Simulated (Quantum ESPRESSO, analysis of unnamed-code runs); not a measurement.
# Calculated records

Some values are withheld and marked by numbers in brackets.

A hop of O in HfO2 (P2_1/c), charge +2 (Quantum ESPRESSO). The cell holds 47 atoms: 16 Hf and 31 O. Cell: a = 9.411 Å, b = 8.427 Å, c = 9.411 Å, α = 110.9°, β = 113.5°, γ = 108.4°. It derives from HfO2 (space group P2_1/c). Nearest the centre at fractional (0.639, 0.629, 0.698): O43 at 0.91 Å, Hf10 at 1.89 Å, Hf8 at 1.92 Å, O22 at 2.50 Å, Hf3 at 2.65 Å, O20 at 2.72 Å, O37 at 2.75 Å, O38 at 2.87 Å. The cell carries charge +2. The calculation used Quantum ESPRESSO plane-wave DFT, PBEsol, GBRV 1.5 PBEsol potentials; relaxation of all atoms of a defect supercell at fixed charge in a uniform background (and 1 further level or step) in Quantum ESPRESSO 7.5, with cutoff 489.805 eV, 192 bands, potential files O: o_pbesol_v1.2.uspp.F.UPF, Hf: hf_pbesol_v1.uspp.F.UPF, valence O: 6.0, Hf: 12.0 e, potential kinds O: us, Hf: us, k points zone centre in one of its runs. The barrier forward is [1] and the barrier backward is 1.07 eV. The end less start is -0.94 eV and the hop length is 1.94 Å. The band iterations, as the log counts them are 10. It took 3 runs, 37 min in all on 4 MPI ranks of Arm Neoverse V1, shared host (the runs of this entry). The cell carries charge +2 in a uniform background. The program's warnings: negative rho. What this leaves open: sampling at the zone centre alone can move energies of charged and open-shell states by tenths of an eV or more in cells of this size; periodic copies of the defect are only 8.4 Å apart; spin–orbit coupling, which can matter with heavy atoms, is left out. The cutoff of 36 Ry is under the 40 Ry advised for these potentials.

Q: Give the missing entries.

[1] barrier forward (V_O hop (2.5 A)): 0.13 eV. The top of the band lies 0.13 eV above the start and 1.07 eV above the end.

[Hosts, paths, dates, database ids (printed as entryN), source tags and the programs' standing remarks are cut or masked in the printed files.]
